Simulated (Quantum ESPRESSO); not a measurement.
# Magnetic state of MnH2O2 (Pyrochroite) from several starts, part 2 of 3

Does MnH2O2 (Pyrochroite) prefer parallel or opposed moments, or none?

Quantum ESPRESSO 7.5; PBE with U = 4 eV on Mn d (ortho-atomic projectors); plane waves with GBRV 1.5 PBE potentials, no spin-orbit coupling.

So far: The structure; Start 1: ferro +.

## 3. Run 2 (antiferro q=(0,1/2,1/2) +−)

The cell is doubled to 10 atoms to hold this order. The wavevector q is in fractions of the reciprocal vectors of the crystal's primitive cell, as the cells of these inputs are built from it; moments change sign between cells as cos(2π q·R).

Input file pw.in:

```
&CONTROL
  calculation = 'scf'
  prefix = 'pwscf'
  outdir = './tmp'
  pseudo_dir = './pseudo'
  disk_io = 'nowf'
/
&SYSTEM
  ibrav = 0
  celldm(1) = 8
  nat = 10
  ntyp = 4
  ecutwfc = 40
  ecutrho = 280
  nbnd = 41
  occupations = 'smearing'
  smearing = 'fd'
  degauss = 0.00367493
  nspin = 2
  starting_magnetization(1) = 0.3
  starting_magnetization(2) = -0.3
  starting_magnetization(3) = 0
  starting_magnetization(4) = 0
/
&ELECTRONS
  conv_thr = 2d-08
  electron_maxstep = 150
  mixing_beta = 0.3
/
ATOMIC_SPECIES
Mn1    54.9380 mn_pbe_v1.5.uspp.F.UPF
Mn2    54.9380 mn_pbe_v1.5.uspp.F.UPF
H       1.0080 h_pbe_v1.4.uspp.F.UPF
O      15.9990 o_pbe_v1.2.uspp.F.UPF
CELL_PARAMETERS alat
   0.7677012381292    0.0000000000000    0.0000000000000
  -0.7677012381292    1.3296975494736    0.0000000000000
  -0.3838506190646    0.6648487747368    1.0582466297904
ATOMIC_POSITIONS crystal
Mn1     0.0000000000    0.0000000000    0.0000000000
Mn2     0.0000000000    0.5000000000    0.0000000000
H       0.3333333333    0.1103333333    0.4460000000
H       0.3333333333    0.6103333333    0.4460000000
H       0.6666666667    0.8896666666    0.5540000000
H       0.6666666667    0.3896666666    0.5540000000
O       0.3333333333    0.2203333334    0.2260000000
O       0.3333333333    0.7203333333    0.2260000000
O       0.6666666667    0.7796666666    0.7740000000
O       0.6666666667    0.2796666666    0.7740000000
K_POINTS automatic
8 4 8 0 0 0
HUBBARD {ortho-atomic}
U Mn1-3d 4.0000
U Mn2-3d 4.0000
```

Run with:

```console
$ OMP_NUM_THREADS=1 mpirun -n 4 pw.x -nk 4 -in pw.in > pw.out
```

Log:

```text
[banner, memory and clock lines left out]
Program PWSCF v.7.5 starts

     Message from routine setup:
     using ibrav=0 with symmetry is DISCOURAGED, use correct ibrav instead

     bravais-lattice index     =            0
     lattice parameter (alat)  =       8.0000  a.u.
     unit-cell volume          =     553.0978 (a.u.)^3
     number of atoms/cell      =           10
     number of atomic types    =            4
     number of electrons       =        58.00
     number of Kohn-Sham states=           41
     kinetic-energy cutoff     =      40.0000  Ry
     charge density cutoff     =     280.0000  Ry
     scf convergence threshold =      2.0E-08
     mixing beta               =       0.3000
     number of iterations used =            8  plain     mixing
     Exchange-correlation= SLA  PW   PBE  PBE
                           (   1   4   3   4   0   0   0)
     Hubbard projectors: ortho-atomic
     Hubbard parameters of DFT+U (Dudarev formulation) in eV:
     U(Mn1-3d) =  4.0000
     U(Mn2-3d) =  4.0000

     Internal variables: lda_plus_u =T, lda_plus_u_kind = 0

     Internal variables: orbital_resolved =F, hub_pot_fix =F, apply_U = F

     celldm(1)=   8.000000  celldm(2)=   0.000000  celldm(3)=   0.000000
     celldm(4)=   0.000000  celldm(5)=   0.000000  celldm(6)=   0.000000

     crystal axes: (cart. coord. in units of alat)
               a(1) = (   0.767701   0.000000   0.000000 )
               a(2) = (  -0.767701   1.329698   0.000000 )
               a(3) = (  -0.383851   0.664849   1.058247 )

     reciprocal axes: (cart. coord. in units 2 pi/alat)
               b(1) = (  1.302590  0.752051  0.000000 )
               b(2) = (  0.000000  0.752051 -0.472480 )
               b(3) = (  0.000000 -0.000000  0.944959 )

     PseudoPot. # 1 for Mn read from file:
     mn_pbe_v1.5.uspp.F.UPF
     Pseudo is Ultrasoft + core correction, Zval = 15.0

     PseudoPot. # 2 for Mn read from file:
     mn_pbe_v1.5.uspp.F.UPF
     Pseudo is Ultrasoft + core correction, Zval = 15.0

     PseudoPot. # 3 for H  read from file:
     h_pbe_v1.4.uspp.F.UPF
     Pseudo is Ultrasoft, Zval =  1.0

     PseudoPot. # 4 for O  read from file:
     o_pbe_v1.2.uspp.F.UPF
     Pseudo is Ultrasoft + core correction, Zval =  6.0

     atomic species   valence    mass     pseudopotential
     Mn1              15.00    54.93800     Mn( 1.00)
     Mn2              15.00    54.93800     Mn( 1.00)
     H                 1.00     1.00800     H ( 1.00)
     O                 6.00    15.99900     O ( 1.00)

     Starting magnetic structure
     atomic species   magnetization
     Mn1             0.300
     Mn2            -0.300
     H               0.000
     O               0.000

      4 Sym. Ops., with inversion, found

   Cartesian axes

     site n.     atom                  positions (alat units)
         1        Mn1    tau(   1) = (   0.0000000   0.0000000   0.0000000  )
         2        Mn2    tau(   2) = (  -0.3838506   0.6648488   0.0000000  )
         3        H      tau(   3) = (  -0.0000000   0.4432325   0.4719780  )
         4        H      tau(   4) = (  -0.3838506   1.1080813   0.4719780  )
         5        H      tau(   5) = (  -0.3838506   1.5513138   0.5862686  )
         6        H      tau(   6) = (   0.0000000   0.8864650   0.5862686  )
         7        O      tau(   7) = (  -0.0000000   0.4432325   0.2391637  )
         8        O      tau(   8) = (  -0.3838506   1.1080813   0.2391637  )
         9        O      tau(   9) = (  -0.3838506   1.5513138   0.8190829  )
        10        O      tau(  10) = (   0.0000000   0.8864650   0.8190829  )

     number of k points=    78  Fermi-Dirac smearing, width (Ry)=  0.0037
                       cart. coord. in units 2pi/alat
        k(    1) = (   0.0000000   0.0000000   0.0000000), wk =   0.0039062
        k(    2) = (   0.0000000   0.0000000   0.1181199), wk =   0.0078125
        k(    3) = (   0.0000000   0.0000000   0.2362398), wk =   0.0078125
        k(    4) = (   0.0000000   0.0000000   0.3543597), wk =   0.0078125
        k(    5) = (   0.0000000   0.0000000  -0.4724797), wk =   0.0039062
        [... 73 further k-points ...]

     Dense  grid:    43745 G-vectors     FFT dimensions: (  36,  72,  60)

     Smooth grid:    18911 G-vectors     FFT dimensions: (  25,  50,  45)

     Check: negative core charge=   -0.000036
     Generating pointlists ...
     new r_m :   0.2078 (alat units)  1.6620 (a.u.) for type    1
     new r_m :   0.2078 (alat units)  1.6620 (a.u.) for type    2
     new r_m :   0.0960 (alat units)  0.7683 (a.u.) for type    3
     new r_m :   0.0960 (alat units)  0.7683 (a.u.) for type    4

     Initial potential from superposition of free atoms

     starting charge      56.9998, renormalised to      58.0000

     STARTING HUBBARD OCCUPATIONS:

     =================== HUBBARD OCCUPATIONS ===================
     ------------------------ ATOM    1 ------------------------
     Tr[ns(  1)] (up, down, total) =   5.00000  0.00000  5.00000
     Atomic magnetic moment for atom   1 =   5.00000
     [... lines left out ...]
     ------------------------ ATOM    2 ------------------------
     Tr[ns(  2)] (up, down, total) =   0.00000  5.00000  5.00000
     Atomic magnetic moment for atom   2 =  -5.00000
     [... lines left out ...]
     Number of occupied Hubbard levels =   10.0000

     Atomic wfc used for Hubbard projectors are orthogonalized

     Starting wfcs are   46 randomized atomic wfcs

     Self-consistent Calculation

     iteration #  1     ecut=    40.00 Ry     beta= 0.30
     Davidson diagonalization with overlap
     ethr =  1.00E-02,  avg # of iterations =  3.3

     =================== HUBBARD OCCUPATIONS ===================
     ------------------------ ATOM    1 ------------------------
     Tr[ns(  1)] (up, down, total) =   4.94342  0.15397  5.09739
     Atomic magnetic moment for atom   1 =   4.78945
     [... lines left out ...]
     ------------------------ ATOM    2 ------------------------
     Tr[ns(  2)] (up, down, total) =   0.15397  4.94342  5.09739
     Atomic magnetic moment for atom   2 =  -4.78945
     [... lines left out ...]
     Number of occupied Hubbard levels =   10.1948

     total energy              =    -556.18180612 Ry
     estimated scf accuracy    <       1.31570613 Ry

     total magnetization       =    -0.00 Bohr mag/cell
     absolute magnetization    =     9.70 Bohr mag/cell

     iteration #  2     ecut=    40.00 Ry     beta= 0.30
     Davidson diagonalization with overlap
     ethr =  2.27E-03,  avg # of iterations =  2.0

     total energy              =    -556.37570445 Ry
     estimated scf accuracy    <       0.09330279 Ry

     total magnetization       =    -0.00 Bohr mag/cell
     absolute magnetization    =     9.67 Bohr mag/cell

     [... further iterations left out ...]

     iteration # 10     ecut=    40.00 Ry     beta= 0.30
     Davidson diagonalization with overlap
     ethr =  1.08E-10,  avg # of iterations =  2.0

     negative rho (up, down):  4.777E-04 4.777E-04

     total energy              =    -556.39261373 Ry
     estimated scf accuracy    <       0.00000002 Ry

     total magnetization       =     0.00 Bohr mag/cell
     absolute magnetization    =     9.69 Bohr mag/cell

     iteration # 11     ecut=    40.00 Ry     beta= 0.30
     Davidson diagonalization with overlap
     ethr =  3.75E-11,  avg # of iterations =  2.0

     negative rho (up, down):  4.776E-04 4.776E-04

     Magnetic moment per site  (integrated on atomic sphere of radius R)
     atom   1 (R=0.208)  charge= 12.4233  magn=  4.1993
     atom   2 (R=0.208)  charge= 12.4233  magn= -4.1993
     atom   3 (R=0.096)  charge=  0.4012  magn= -0.0015
     atom   4 (R=0.096)  charge=  0.4012  magn=  0.0015
     atom   5 (R=0.096)  charge=  0.4012  magn= -0.0015
     atom   6 (R=0.096)  charge=  0.4012  magn=  0.0015
     atom   7 (R=0.096)  charge=  2.0176  magn= -0.0126
     atom   8 (R=0.096)  charge=  2.0176  magn=  0.0126
     atom   9 (R=0.096)  charge=  2.0176  magn= -0.0126
     atom  10 (R=0.096)  charge=  2.0176  magn=  0.0126

     End of self-consistent calculation

     =================== HUBBARD OCCUPATIONS ===================
     ------------------------ ATOM    1 ------------------------
     Tr[ns(  1)] (up, down, total) =   4.97084  0.25183  5.22267
     Atomic magnetic moment for atom   1 =   4.71900
     [... lines left out ...]
     ------------------------ ATOM    2 ------------------------
     Tr[ns(  2)] (up, down, total) =   0.25183  4.97084  5.22267
     Atomic magnetic moment for atom   2 =  -4.71900
     [... lines left out ...]
     Number of occupied Hubbard levels =   10.4453

     Number of k-points >= 100: set verbosity='high' to print the bands.

     the Fermi energy is     8.7288 ev

!    total energy              =    -556.39261389 Ry
     estimated scf accuracy    <          1.8E-09 Ry
     smearing contrib. (-TS)   =      -0.00000000 Ry
     internal energy E=F+TS    =    -556.39261389 Ry

     The total energy is F=E-TS. E is the sum of the following terms:
     one-electron contribution =    -343.10305070 Ry
     hartree contribution      =     197.16999284 Ry
     xc contribution           =     -86.10058892 Ry
     ewald contribution        =    -324.43573048 Ry
     Hubbard energy            =       0.07676337 Ry

     total magnetization       =     0.00 Bohr mag/cell
     absolute magnetization    =     9.69 Bohr mag/cell

     convergence has been achieved in  11 iterations
```

It took 57 s on 4 MPI ranks of Intel Xeon Platinum 8375C at 2.90GHz (Ice Lake), shared host; peak memory 0.79 GiB; 3.8 min of CPU time.

Spin moment in the atom's sphere by atom:

```tsv
atom	spin moment in the atom's sphere (μB)
Mn1	4.20
Mn2	-4.20
H3	0.00
H4	0.00
H5	0.00
H6	0.00
O7	-0.01
O8	0.01
O9	-0.01
O10	0.01
```

Numbers from this step:

```yaml
smearing_term_ts: 4.91e-10 eV
magnetization: 0 μB
absolute_magnetization: 9.694 μB
final_state: antiferromagnetic
```

## 4. Run 3 (antiferro q=(0,0,1/2) +−)

The cell is doubled to 10 atoms to hold this order.

Input file pw.in:

```
&CONTROL
  calculation = 'scf'
  prefix = 'pwscf'
  outdir = './tmp'
  pseudo_dir = './pseudo'
  disk_io = 'nowf'
/
&SYSTEM
  ibrav = 0
  celldm(1) = 8
  nat = 10
  ntyp = 4
  ecutwfc = 40
  ecutrho = 280
  nbnd = 41
  occupations = 'smearing'
  smearing = 'fd'
  degauss = 0.00367493
  nspin = 2
  starting_magnetization(1) = 0.3
  starting_magnetization(2) = -0.3
  starting_magnetization(3) = 0
  starting_magnetization(4) = 0
/
&ELECTRONS
  conv_thr = 2d-08
  electron_maxstep = 150
  mixing_beta = 0.3
/
ATOMIC_SPECIES
Mn1    54.9380 mn_pbe_v1.5.uspp.F.UPF
Mn2    54.9380 mn_pbe_v1.5.uspp.F.UPF
H       1.0080 h_pbe_v1.4.uspp.F.UPF
O      15.9990 o_pbe_v1.2.uspp.F.UPF
CELL_PARAMETERS alat
   0.7677012381292    0.0000000000000    0.0000000000000
  -0.3838506190646    0.6648487747368    0.0000000000000
   0.0000000000000    0.0000000000000    2.1164932595809
ATOMIC_POSITIONS crystal
Mn1     0.0000000000    0.0000000000    0.0000000000
Mn2     0.0000000000    0.0000000000    0.5000000000
H       0.3333333333    0.6666666667    0.2230000000
H       0.3333333333    0.6666666667    0.7230000000
H       0.6666666667    0.3333333333    0.2770000000
H       0.6666666667    0.3333333333    0.7770000000
O       0.3333333333    0.6666666667    0.1130000000
O       0.3333333333    0.6666666667    0.6130000000
O       0.6666666667    0.3333333333    0.3870000000
O       0.6666666667    0.3333333333    0.8870000000
K_POINTS automatic
8 8 4 0 0 0
HUBBARD {ortho-atomic}
U Mn1-3d 4.0000
U Mn2-3d 4.0000
```

Log:

```text
     [... lines left out ...]
Program PWSCF v.7.5 starts
     [... lines left out ...]
     number of atoms/cell      =           10
     [... lines left out ...]
     number of electrons       =        58.00
     number of Kohn-Sham states=           41
     kinetic-energy cutoff     =      40.0000  Ry
     charge density cutoff     =     280.0000  Ry
     scf convergence threshold =      2.0E-08
     [... lines left out ...]
     12 Sym. Ops., with inversion, found
     [... lines left out ...]
     number of k points=    35  Fermi-Dirac smearing, width (Ry)=  0.0037
     [... lines left out ...]
     iteration # 11     ecut=    40.00 Ry     beta= 0.30
     [... lines left out ...]
     Magnetic moment per site  (integrated on atomic sphere of radius R)
     atom   1 (R=0.208)  charge= 12.4238  magn=  4.2066
     atom   2 (R=0.208)  charge= 12.4238  magn= -4.2066
     atom   3 (R=0.096)  charge=  0.4026  magn=  0.0042
     atom   4 (R=0.096)  charge=  0.4026  magn= -0.0042
     atom   5 (R=0.096)  charge=  0.4026  magn= -0.0042
     atom   6 (R=0.096)  charge=  0.4026  magn=  0.0042
     atom   7 (R=0.096)  charge=  2.0157  magn=  0.0331
     atom   8 (R=0.096)  charge=  2.0157  magn= -0.0331
     atom   9 (R=0.096)  charge=  2.0157  magn= -0.0331
     atom  10 (R=0.096)  charge=  2.0157  magn=  0.0331
     [... lines left out ...]
     Tr[ns(  1)] (up, down, total) =   4.97286  0.24837  5.22123
     [... lines left out ...]
     Tr[ns(  2)] (up, down, total) =   0.24837  4.97286  5.22123
     [... lines left out ...]
     the Fermi energy is     8.7773 ev
!    total energy              =    -556.39134326 Ry
     estimated scf accuracy    <          2.6E-09 Ry
     smearing contrib. (-TS)   =      -0.00000000 Ry
     [... lines left out ...]
     total magnetization       =    -0.00 Bohr mag/cell
     absolute magnetization    =     9.93 Bohr mag/cell
     convergence has been achieved in  11 iterations
```

The job ended after 27 s (4 MPI ranks; peak memory 0.62 GiB).

Spin moment in the atom's sphere by atom:

```tsv
atom	spin moment in the atom's sphere (μB)
Mn1	4.21
Mn2	-4.21
H3	0.00
H4	0.00
H5	0.00
H6	0.00
O7	0.03
O8	-0.03
O9	-0.03
O10	0.03
```

Numbers from this step:

| Quantity | Value |
| --- | --- |
| smearing term TS | 1.01e-9 eV |
| magnetization | 0 μB |
| absolute magnetization | 9.935 μB |
| final state | antiferromagnetic |

[end of part 2 of 3]

[Logs and program files are shortened in this print: banners, set-up blocks, solver, clock and traceback lines can be left out without a mark of their own.]

[Logs are printed without paths, hosts, clocks, repeated set-up lines and the standing remarks that a program may print on its own settings, such as how far it seeks lower states.]

[Hosts, paths, dates, database ids (printed as entryN), source tags and the programs' standing remarks are cut or masked in the printed files.]

[Where a cell is said to come from a database of computed structures, the database is the Materials Project.]
